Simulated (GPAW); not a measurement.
Records of electronic-structure calculations.

**How KI absorbs and reflects light**

Symmetry: Fm-3m, No. 225, cubic system. Conventional cell: a = 7.066 Å, b = 7.066 Å, c = 7.066 Å, α = 90.00°, β = 90.00°, γ = 90.00°. I has 6 K at 3.53 Å nearest. K has 6 I at 3.53 Å nearest. Farther neighbours and most contacts between anions are not listed.

```yaml
method: DFT, PBE, plane-wave PAW (GPAW data sets), scalar-relativistic, RPA, optical limit (and 2 further levels or steps)
program: GPAW 26.7.0
settings_of_one_run: response mesh 9×9×9, line width 0.15 eV, local field cutoff 50 eV, cutoff 500 eV, RPA kernel
cost: 3 runs, 7.4 min in all on 1 thread of Arm Neoverse N1, shared host (the runs of this entry)
notes: Excitons and phonon-assisted transitions are missing; PBE gaps are as a rule too small, which pulls the onset down and ε∞ up. Distinct maxima of Im ε, read by a parabola through the highest points, lie at 5.05 eV (1.2), 6.31 eV (3.6), 7.97 eV (2.8) and 9.50 eV (2.8). Spin-orbit coupling is left out although heavy atoms are present.
electronic_dielectric_constant_eps_infinity_mean_over_x_y_and_z_by_symmetry_where_fewer_were_run_rpa: 2.62
main_peak_of_im_epsilon_first_axis: 6.31 eV
```

At this level (PBE, RPA) KI has ε∞ = 2.62 and n = 1.62 at 1550 nm, and Im ε peaks at 6.3 eV. On the mesh the gap is 3.98 eV and the least direct gap 3.98 eV.

[Machine, clock and banner lines and Python warnings are left out of the logs.]

[Logs are printed without paths, hosts, clocks, repeated set-up lines and the standing remarks that a program may print on its own settings, such as how far it seeks lower states.]

[Hosts, paths, dates, database ids (printed as entryN), source tags and the programs' standing remarks are cut or masked in the printed files.]
